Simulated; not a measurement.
## Effective band structure of Li2MnSnS4

Aim: the bands of Li2MnSnS4 unfolded onto the small cell's zone, to see what the superstructure does to them. Spin–orbit coupling is left out of the bands unless a step names it.

Method: DFT, LDA, plane-wave PAW, default files, scalar-relativistic.

In doubt: warnings of the run leave room for a lower electronic state, so energies may not be the lowest and differences between runs may mislead.

## Step 1: Set-up

It takes space group Pc (No. 7, monoclinic). Conventional cell: a = 6.441 Å, b = 6.823 Å, c = 10.233 Å, α = 90.00°, β = 128.80°, γ = 90.00°. Nearest to Sn lie 4 S at 2.40 to 2.41 Å. Mn has 4 S at 2.39 to 2.41 Å nearest. S has 1 Mn at 2.39 Å and 1 Sn at 2.41 Å and 2 Li at 2.42 to 2.44 Å nearest. Nearest to S lie 1 Sn at 2.40 Å and 1 Mn at 2.41 Å and 2 Li at 2.43 to 2.45 Å. S has 1 Sn at 2.41 Å and 1 Mn at 2.41 Å and 2 Li at 2.44 to 2.47 Å nearest. Nearest to S lie 1 Sn at 2.40 Å and 1 Mn at 2.41 Å and 2 Li at 2.44 Å. Farther neighbours and most contacts between anions are not listed.

## Step 2: Effective bands

The supercell folds the bands of 4 small cells together. Projecting each state on the small cell's wave vectors undoes that and gives the initial-state part of what angle-resolved photoemission maps, without matrix elements.

Contents of input.yaml:

```yaml
crystal:
  lattice:
    - [6.4409314763, 0.0, 0.0]
    - [0.0, 6.82269206, 0.0]
    - [-6.412138543, 0.0, 7.9752581624]
  atoms:
    - { symbol: Sn, position: [0.33385117, 0.170206115, 0.72761437] }
    - { symbol: Sn, position: [0.33385117, 0.829793885, 0.22761437] }
    - { symbol: Mn, position: [0.58199598, 0.671730655, 0.97500056], spin: 4.0 }
    - { symbol: Mn, position: [0.58199598, 0.328269345, 0.47500056], spin: 4.0 }
    - { symbol: S, position: [0.95716774, 0.175451055, 0.72504291] }
    - { symbol: S, position: [0.95716774, 0.824548945, 0.22504291] }
    - { symbol: S, position: [0.21277242, 0.331922355, 0.4798161] }
    - { symbol: S, position: [0.21277242, 0.668077645, 0.9798161] }
    - { symbol: S, position: [0.70192498, 0.336896795, 0.9743106] }
    - { symbol: S, position: [0.70192498, 0.663103205, 0.4743106] }
    - { symbol: S, position: [0.45669693, 0.838248805, 0.72730347] }
    - { symbol: S, position: [0.45669693, 0.161751195, 0.22730347] }
    - { symbol: Li, position: [0.08341079, 0.332464695, 0.97764947] }
    - { symbol: Li, position: [0.08341079, 0.667535305, 0.47764947] }
    - { symbol: Li, position: [0.83725248, 0.837518695, 0.72836517] }
    - { symbol: Li, position: [0.83725248, 0.162481305, 0.22836517] }
magnetization:
  spin_polarized: true
kpoints:
  mp_grid: { grid: [8, 6, 4] }
  band_path:
    path:
      - [0.0, 0.0, 0.0]
      - [0.0, 0.5, 0.0]
      - [0.0, 0.5, 0.5]
      - [0.0, 0.0, 0.5]
      - [0.0, 0.0, 0.0]
      - [-0.5, 0.0, 0.5]
      - [-0.5, 0.5, 0.5]
      - [0.0, 0.5, 0.0]
      - [-0.5, 0.5, 0.0]
      - [-0.5, 0.0, 0.0]
    npoints: 5
scf:
  occupations: { method: fermi_dirac, width: 0.05 }
  n_extra_bands: 18
hamiltonian:
  xc: lda
  pseudopotentials: { kind: paw }
output:
  forces: true
  stress: true
  dos:
    projected: true
    de: 0.05
    e_range: [-30, 12]
    nscf_kmesh: { grid: [10, 8, 6] }
  fatbands: true
  eigenstates:
    kpoints:
      - [0.0, 0.0, 0.0]
      - [0.000246, 0.0411545, 0.08411167]
      - [0.000492, 0.082309, 0.16822333]
      - [0.000738, 0.1234635, 0.252335]
      - [0.000984, 0.164618, 0.33644667]
      - [0.00123, 0.2057725, 0.42055833]
      # [... 48 more points ...]
      - [-0.496242, 0.07720233, -0.21371933]
      - [-0.49608, -0.006128, -0.158332]
    e_range: [-9.0, 4.0]
    unfold: { supercell_matrix: [[0, 0, 1], [1, -1, 0], [2, 2, -1]] }
```

Started as:

```bash
$ dft run input.yaml --threads 4 --pin off --max-ram 10240MiB --backend cpu --events-out ev --progress --plain --runs-dir out
```

Numbers of over 12 decimals in the logs are rounded to 6 here.

Log:

```text
Warning: the band count 77 (scf.n_extra_bands) hosts the net moment |M| = 8.0000 μB (N_el = 118) but caps the reachable moment at 2·n_bands − N_el = 36.0000 μB, below the 79 bands that the automatic rule leaves for it — a moment growing past the seed, or the majority channel's smearing tail, pins there with fewer empty majority states than that count leaves; raise or omit scf.n_extra_bands unless the cap is intended
scf.n_extra_bands = 18 over 59 filled bands (N_el = 118.0): the run solves 77 bands
Engine: dft, aarch64-unknown-linux-gnu
Pseudopotentials: kind: paw
Pseudopotential: Sn, paw, valence charge 14, recommended cutoff 420 eV (normal), Sn.paw
Pseudopotential: Mn, paw, valence charge 15, recommended cutoff 420 eV (normal), Mn.paw
Pseudopotential: S, paw, valence charge 6, recommended cutoff 420 eV (normal), S.paw
Pseudopotential: Li, paw, valence charge 3, recommended cutoff 420 eV (normal), Li.paw
Functional definition: SPW92
  exchange = slater_x
  correlation = pw_c
Crystal: 16 atoms, lattice volume = 350.469 Å³
Basis set: ecut = 420 eV, 6881 PW (Γ)
Bands: 77, of which v1, the nominal top of the filled ones, is band 59 counted from 1 (58 counted from 0)
Symmetry: 2 space group operations
Space group: Pc (ITA 7), of the structure as read, at distance tolerance 7.1e-5 Å
Magnetic group: BNS 7.24 (UNI 31), of the structure as read, at distance tolerance 7.1e-5 Å
k-points: 72 of 192 (time reversal used)
Non-local potential: Sn, projectors of the file, l = 0: 2, l = 1: 2, l = 2: 2, l = 3: 2
Non-local potential: Mn, projectors of the file, l = 0: 3, l = 1: 2, l = 2: 3, l = 3: 1
Non-local potential: S, projectors of the file, l = 0: 2, l = 1: 2, l = 2: 2
Non-local potential: Li, projectors of the file, l = 0: 3, l = 1: 2, l = 2: 1
PAW form: soft (Blöchl's): semilocal exchange-correlation on the pseudo side does not see the compensation charge
PAW frozen core: Sn, regenerated for the run's functional, and the local potential with it (the file was generated under x = pbe(κ = 0.804, μ = 0.219515), c = pbe(β = 0.066725))
PAW frozen core: Mn, regenerated for the run's functional, and the local potential with it (the file was generated under x = pbe(κ = 0.804, μ = 0.219515), c = pbe(β = 0.066725))
PAW frozen core: S, regenerated for the run's functional, and the local potential with it (the file was generated under x = pbe(κ = 0.804, μ = 0.219515), c = pbe(β = 0.066725))
PAW one-centre angular grid: Sn, 590 points (default); XC on 64 Gauss nodes
PAW one-centre angular grid: Mn, 590 points (default); XC on 64 Gauss nodes
PAW one-centre angular grid: S, 110 points (default); XC on 64 Gauss nodes
PAW one-centre angular grid: Li, 110 points (default); XC on 64 Gauss nodes
Initial density: superposition of atomic densities (chi_scale 0.1, normalization cell, long waves kept (reshape's long-wave potential 0.05 eV rms))
Starting moments: Σ|m| = 8 μB on 2 of 16 sites
Initial wavefunctions: pseudopotential atomic-orbital guess
Functional: x = slater, c = lda
SCF iter   1: F=—  HF=-27219.786312 eV  |F-HF|=—  |Δ(HF+E_count)|=         —  Δρ=5.76e-2 (↑5.76e-2 ↓2.59e-2)  dr2=2.91e1  dr2_m=1.11e0  M=9.998 μB ∫|m|=9.999 μB  β_m=0.30  ethr=3.10e-3  ⟨swp⟩=6.5  Hψ=44674  notcnv=0  defer=584
Mixer restart at iter 1: flushing history
preconditioner: auto → Resta (q_TF=auto, 2.276 Å⁻¹)  ε∞=5.1  [insulator: Δε(μ)=0.436 eV  Ē_g=8.438 eV  σ=0.050 eV  W_gap=0.97  n_scr=72 (ndim 8)  ℏωp=17.1 eV  f_vac=0.000  D(μ)=0.04/eV (n_scr^D=0)  ε∞_Penn≈5.1]
spin=Collinear: Resta preconditioning applied to the charge; magnetization (m = ρ↑ − ρ↓) channel mixes plain (no charge-response kernel on spin).
SCF iter   2: F=—  HF=-27217.665976 eV  |F-HF|=—  |Δ(HF+E_count)|=    2.12e0  Δρ=2.26e-2 (↑2.26e-2 ↓1.29e-2)  dr2=5.04e0  dr2_m=4.52e-1  M=10.000 μB ∫|m|=10.002 μB  β_m=0.37  ethr=3.10e-3  ⟨swp⟩=3.5  Hψ=25434  notcnv=0  defer=776
SCF iter   3: F=—  HF=-27216.842350 eV  |F-HF|=—  |Δ(HF+E_count)|=   8.24e-1  Δρ=9.00e-3 (↑9.00e-3 ↓7.97e-3)  dr2=1.22e0  dr2_m=6.71e-2  M=10.000 μB ∫|m|=10.008 μB  β_m=0.54  ethr=3.10e-3  ⟨swp⟩=2.7  Hψ=15157  notcnv=0  defer=1174
SCF iter   4: F=—  HF=-27216.467091 eV  |F-HF|=—  |Δ(HF+E_count)|=   3.75e-1  Δρ=2.81e-3 (↑2.81e-3 ↓2.24e-3)  dr2=1.02e-1  dr2_m=1.05e-3  M=10.000 μB ∫|m|=10.025 μB  β_m=0.75  ethr=1.04e-3  ⟨swp⟩=3.0  Hψ=17134  notcnv=0  defer=1174
SCF iter   5: F=—  HF=-27216.474144 eV  |F-HF|=—  |Δ(HF+E_count)|=   7.05e-3  Δρ=8.62e-4 (↑5.92e-4 ↓8.62e-4)  dr2=1.05e-2  dr2_m=1.42e-4  M=10.000 μB ∫|m|=10.032 μB  β_m=0.84  ethr=8.60e-5  ⟨swp⟩=2.5  Hψ=17516  notcnv=0  defer=1155
SCF iter   6: F=—  HF=-27216.474360 eV  |F-HF|=—  |Δ(HF+E_count)|=   2.16e-4  Δρ=4.64e-4 (↑4.64e-4 ↓1.57e-4)  dr2=8.80e-4  dr2_m=1.49e-4  M=10.000 μB ∫|m|=10.031 μB  β_m=0.92  ethr=8.94e-6  ⟨swp⟩=2.6  Hψ=18366  notcnv=0  defer=1155
SCF iter   7: F=—  HF=-27216.474518 eV  |F-HF|=—  |Δ(HF+E_count)|=   1.58e-4  Δρ=1.07e-4 (↑5.60e-5 ↓1.07e-4)  dr2=8.74e-5  dr2_m=5.90e-6  M=10.000 μB ∫|m|=10.031 μB  β_m=0.90  ethr=7.46e-7  ⟨swp⟩=2.4  Hψ=19034  notcnv=0  defer=1155
SCF iter   8: F=—  HF=-27216.474520 eV  |F-HF|=—  |Δ(HF+E_count)|=   1.91e-6  Δρ=5.51e-5 (↑5.51e-5 ↓4.36e-5)  dr2=4.56e-6  dr2_m=7.12e-6  M=10.000 μB ∫|m|=10.031 μB  β_m=0.95  ethr=7.41e-8  ⟨swp⟩=2.5  Hψ=19967  notcnv=0  defer=1155
SCF iter   9: F=—  HF=-27216.474521 eV  |F-HF|=—  |Δ(HF+E_count)|=   6.97e-7  Δρ=1.59e-5 (↑1.59e-5 ↓7.94e-6)  dr2=1.74e-6  dr2_m=8.89e-8  M=10.000 μB ∫|m|=10.031 μB  β_m=0.86  ethr=3.86e-9  ⟨swp⟩=2.0  Hψ=18576  notcnv=0  defer=1155
SCF iter  10: F=—  HF=-27216.474521 eV  |F-HF|=—  |Δ(HF+E_count)|=   2.35e-7  Δρ=2.63e-6 (↑2.63e-6 ↓1.43e-6)  dr2=6.85e-8  dr2_m=5.29e-9  M=10.000 μB ∫|m|=10.031 μB  β_m=0.93  ethr=1.47e-9  ⟨swp⟩=2.0  Hψ=17653  notcnv=0  defer=1155
SCF iter  11: F=-27216.474521 eV  HF=-27216.474521 eV  |F-HF|=3.25e-9  |Δ(HF+E_count)|=   8.57e-9  Δρ=6.76e-7 (↑5.13e-7 ↓6.76e-7)  dr2=7.46e-9  dr2_m=5.07e-11  M=10.000 μB ∫|m|=10.031 μB  ethr=5.80e-11  ⟨swp⟩=12.4  Hψ=60123  notcnv=0
SCF 1 converged in 11 iterations: F = -27216.474521 eV  dr2 = 7.46e-9
  greatest PAW one-centre occupation: 1.004 electrons in one spin orbital (limit 2), on the Mn atom at site 3 (counted from 0), in its partial waves of l = 1
WARN: an SCF from antiferromagnetic starting moments (0.00, 0.00, -4.19, 4.19, 0.00, 0.00, 0.00, 0.00, 0.00, 0.00, 0.00, 0.00, 0.00, 0.00, 0.00, 0.00 Bohr magnetons, atom by atom) was not made, by what the run has read of turns of its moments that order reads lower: the deck asks for what bars it, or types moments that do (magnetization.spin_polarized, in the input reference, names some of the keys), or the run goes  [...]
NSCF: frozen V_eff on 46 k-points
NSCF: frozen V_eff on 160 k-points
[...]
SCF converged after 11 iterations
Magnetization: 10.0000 μB (64.0000 up, 54.0000 down)
Absolute magnetization: 10.0328 μB (∫|ρ↑−ρ↓|, with the PAW one-centre terms)
Spin contamination: 0.0251 ħ² per cell (⟨S²⟩ above its minimum at these occupations)
Per-site moments (μB) at R_I (Å): [(0.026833, 0.989892), (0.026833, 0.989892), (3.977514, 0.986982), (3.977514, 0.986982), (0.057179, 0.986982), (0.057179, 0.986982), (0.054574, 0.991504), (0.054574, 0.991504), (0.052059, 0.992289), (0.052059, 0.992289), (0.058939, 0.989892), (0.058939, 0.989892), (0.010601, 0.998289), (0.010601, 0.998289), (0.00949094, 1.005895), (0.00949094, 1.005895)]
Free energy (F): -27216.474521 eV
Harris-Foulkes:  -27216.474521 eV  (|F-HF|=3.25e-9)
Internal energy: -27216.474513 eV  (E = F + TS)
E sigma→0 (E₀):  -27216.474517 eV
Entropy (-TS):   -0.000008 eV (-0.000 meV/atom)
Fermi energy:    4.991635 eV
--- Per-component energies (eV) ---
  E_band       = -1476.325256
  E_kinetic    = 1919.303508
  E_local      = -10449.346815  (includes V_loc(G=0)·N_el)
  E_nonlocal   = 559.763663
  E_hartree    = 4577.420065
  E_xc         = -1786.727339
  E_vxc        = -1233.438110  (∫ρ·V_xc dr)
  E_paw        = -15119.210090  (= ΣΔE_a)
  E_vpaw       = -1427.453174  (= ΣTr[D̂ρ^β])
  E_aug_tail   = 0.000048  (compensation charges beyond the density's cutoff)
  E_ewald      = -6920.520836
  E_core_change = 2.843283  (= ΣΔE_core)
  E_smearing   = -0.000008  (= −TS)
  E_closure    = 0.000000  (closes the sum)
  Σ components = -27216.474521   (vs F -27216.474521, Δ=0.00e0)
--- Forces (eV/Å), atoms counted from 1 ---
  atom   1  Sn    -0.00948498     0.02364779     0.00557248
  atom   2  Sn    -0.00948498    -0.02364779     0.00557248
  atom   3  Mn    -0.00231663    -0.02926148     0.01810564
  atom   4  Mn    -0.00231663     0.02926148     0.01810564
  atom   5  S     -0.16805997     0.15920752    -0.27216373
  atom   6  S     -0.16805997    -0.15920752    -0.27216373
  atom   7  S      0.34423070     0.01600115    -0.04255428
  atom   8  S      0.34423070    -0.01600115    -0.04255428
  atom   9  S     -0.10015620     0.35289615     0.02453974
  atom  10  S     -0.10015620    -0.35289615     0.02453974
  atom  11  S     -0.09239959    -0.21299253     0.28449494
  atom  12  S     -0.09239959     0.21299253     0.28449494
  atom  13  Li     0.01946951    -0.00721768     0.00570463
  atom  14  Li     0.01946951     0.00721768     0.00570463
  atom  15  Li     0.00872534     0.01976044    -0.02369960
  atom  16  Li     0.00872534    -0.01976044    -0.02369960
  max |Σ_I F_I| component: 1.64e-5 eV/Å
--- Stress (GPa, compression-positive) ---
       -2.719475       0.000000       0.007018
        0.000000      -2.697017       0.000000
        0.007018       0.000000      -2.726450
  P = ⅓ Tr σ = -2.7143 GPa (-27.143 kbar)
--- Band table (eV; the first three rows and the last of 144) ---
  k-point 0 ↑: bands = [... 55 lower, 3.3379, 3.3956, 3.4830, 3.8263, 4.1302, 4.2843, 4.4535, 4.4895, ... 14 higher]
  k-point 1 ↑: bands = [... 55 lower, 3.2473, 3.4073, 3.5169, 3.9340, 4.1257, 4.1264, 4.2420, 4.3962, ... 14 higher]
  k-point 2 ↑: bands = [... 55 lower, 3.1356, 3.4898, 3.4898, 3.9620, 3.9620, 4.1893, 4.1893, 4.2660, ... 14 higher]
  k-point 71 ↓: bands = [... 55 lower, 5.5664, 6.2109, 6.2109, 6.3484, 6.3484, 6.6633, 6.6633, 6.8295, ... 14 higher]
```

Wall time 20 min (4 threads of Arm Neoverse N1, shared host); peak memory 3.8 GiB.

Reading the cycles: dr2 is the Hartree energy of the density residual (eV), the measure of convergence; HF is the Harris–Foulkes estimate of the energy, which meets the free energy F at convergence.

Numbers from this step:

```yaml
free_energy: -27216.4745 eV
fermi_energy: 4.992 eV
gap_by_band_count: 0.8707 eV
magnetization: 10.000 μB
absolute_magnetization: 10.03 μB
symmetry_operations: 2
pressure: -2.714 GPa
zero_of_energy: Fermi level
share_of_occupied_states_in_no_projected_shell: 0.0084 of the occupied states in the window
dos_at_the_fermi_level: 0 states/eV/cell
```

A(k,E), total, spin up over k along the path and E. Zero: Fermi level.

Values in eV⁻¹, 12 rows by 16 columns, each cell a mean:
```
0.67 0.75 0.87 1.03 0.81 0.83 0.70 0.68 0.61 0.79 0.87 0.95 1.19 1.48 1.46 0.91
0.10 0.29 0.22 0.08 0.11 0.12 0.08 0.28 0.14 0.08 0.11 0.19 0.39 0.22 0.14 0.19
0.71 0.39 0.32 0.41 0.31 0.29 0.36 0.33 0.66 0.72 0.60 0.44 0.18 0.38 0.42 0.28
0.43 0.15 0.10 0.10 0.08 0.09 0.13 0.12 0.32 0.45 0.22 0.14 0.09 0.08 0.08 0.08
2.35 2.06 1.59 1.29 1.06 0.93 1.15 1.86 2.37 2.39 2.37 2.16 1.66 1.41 1.33 1.21
1.24 1.29 1.36 1.44 1.35 1.33 1.34 1.31 1.24 1.27 1.35 1.43 1.61 1.64 1.60 1.47
2.25 2.18 2.01 1.98 2.11 2.13 2.16 2.10 2.22 2.23 2.20 2.15 2.10 2.13 2.10 1.91
0.86 1.33 1.70 1.79 1.92 1.95 1.95 1.57 0.95 0.82 1.24 1.49 1.69 1.54 1.58 2.02
0.60 0.61 0.79 0.89 0.95 0.99 0.76 0.63 0.60 0.61 0.42 0.36 0.48 0.73 0.79 0.75
0.04 0.04 0.05 0.05 0.05 0.05 0.05 0.04 0.04 0.04 0.03 0.03 0.04 0.05 0.05 0.05
0.40 0.41 0.43 0.45 0.47 0.46 0.41 0.40 0.40 0.37 0.30 0.31 0.38 0.45 0.46 0.49
0.03 0.03 0.03 0.04 0.04 0.04 0.04 0.03 0.03 0.04 0.04 0.04 0.04 0.05 0.06 0.05
```
Columns: k along the path (Å⁻¹) from 0 to 4.44 (not evenly spaced); rows upwards: E (eV) from -8.7 to 3.7.

A(k,E), total, spin dn over k along the path and E. Zero: Fermi level.

Ten even steps from '0' (0.0 eV⁻¹) to '9' (3.9 eV⁻¹), each cell a mean:
```
112222212221111111233323455422
000000000000000000000000000000
112211111111112111122222222211
666555555555556666666555444455
554444444554555555433333444432
110111111001000011111111222222
000000000000000000000000000000
000000000000000000000000000000
000000000000000000000000000000
865322110001124578654321111123
787665553322467888989987777643
235544456667655432233344445543
011234445554331100111234322344
001222332222321100023333332234
112234344444322111211112233343
110000000000001111000000000000
000000000000000000000000000000
000000000000000000000000000000
000000000000000000000000000000
111111111111111111111111122222
000000000000000000000000000000
000000000000000000000000000000
```
Columns: k along the path (Å⁻¹) from 0 to 4.44 (not evenly spaced); rows upwards: E (eV) from -8.7 to 3.7.

The electronic bands at the labelled points (eV, zero at the Fermi level; # counts the bands kept):

```
          point  up #31  up #32  up #33  up #34  down #25  down #26  down #27  down #28
              Γ   -0.71   -0.54   -0.50   -0.45      0.84      0.95      1.29      1.29
0.60 of the way   -0.83   -0.73   -0.65   -0.53      0.57      1.04      1.28      1.31
              Z   -0.81   -0.77   -0.73   -0.56      0.42      0.98      1.28      1.34
0.60 of the way   -0.95   -0.85   -0.81   -0.70      0.62      0.96      1.31      1.37
              D   -0.95   -0.95   -0.78   -0.78      0.83      0.83      1.37      1.37
0.40 of the way   -0.89   -0.89   -0.71   -0.71      0.91      0.91      1.34      1.34
              B   -0.80   -0.80   -0.73   -0.73      1.07      1.07      1.29      1.29
0.60 of the way   -0.82   -0.67   -0.57   -0.54      0.97      1.01      1.23      1.27
              Γ   -0.71   -0.54   -0.50   -0.45      0.84      0.95      1.29      1.29
0.60 of the way   -0.81   -0.73   -0.59   -0.57      0.71      0.83      1.28      1.32
              A   -0.74   -0.74   -0.65   -0.65      0.66      0.66      1.34      1.34
0.60 of the way   -0.84   -0.84   -0.76   -0.76      0.62      0.62      1.27      1.27
              E   -0.84   -0.84   -0.81   -0.81      0.57      0.57      1.22      1.22
0.40 of the way   -0.90   -0.82   -0.79   -0.70      0.52      0.71      1.28      1.29
              Z   -0.81   -0.77   -0.73   -0.56      0.42      0.98      1.28      1.34
0.60 of the way   -0.99   -0.88   -0.85   -0.71      0.67      0.75      1.21      1.35
             C2   -1.02   -0.95   -0.84   -0.76      0.57      0.80      1.13      1.28
0.40 of the way   -0.99   -0.89   -0.85   -0.74      0.61      0.83      1.19      1.32
             Y2   -0.99   -0.86   -0.82   -0.73      0.73      0.80      1.27      1.41
```

Of the projections kept (Sn s, Sn p, Mn s, Mn d, S s, S p, Li s, not projected), the largest for each band there; the rest of the weight can lie on other orbitals:

```
point    up #31    up #32    up #33    up #34   down #25   down #26   down #27   down #28
    Γ  S p 0.56  S p 0.66  S p 0.65  S p 0.64   S p 0.30  Mn d 0.42  Mn d 0.84  Mn d 0.84
    Z  S p 0.53  S p 0.59  S p 0.55  S p 0.61  Mn d 0.44  Mn d 0.55  Mn d 0.71  Mn d 0.82
    D  S p 0.52  S p 0.52  S p 0.55  S p 0.55  Mn d 0.59  Mn d 0.59  Mn d 0.79  Mn d 0.79
    B  S p 0.57  S p 0.57  S p 0.59  S p 0.59  Mn d 0.66  Mn d 0.66  Mn d 0.70  Mn d 0.70
    Γ  S p 0.56  S p 0.66  S p 0.65  S p 0.64   S p 0.30  Mn d 0.42  Mn d 0.84  Mn d 0.84
    A  S p 0.59  S p 0.59  S p 0.59  S p 0.59  Mn d 0.48  Mn d 0.48  Mn d 0.84  Mn d 0.84
```

[end of part 1 of 3]

[Logs are printed without paths, hosts, clocks, repeated set-up lines and the standing remarks that a program may print on its own settings, such as how far it seeks lower states.]

[Hosts, paths, dates, database ids (printed as entryN), source tags and the programs' standing remarks are cut or masked in the printed files.]

[Maps of the electrostatic potential energy from the program leave out the sawtooth potential of an applied field or a dipole correction, so their vacuum need not be flat; work functions include it.]
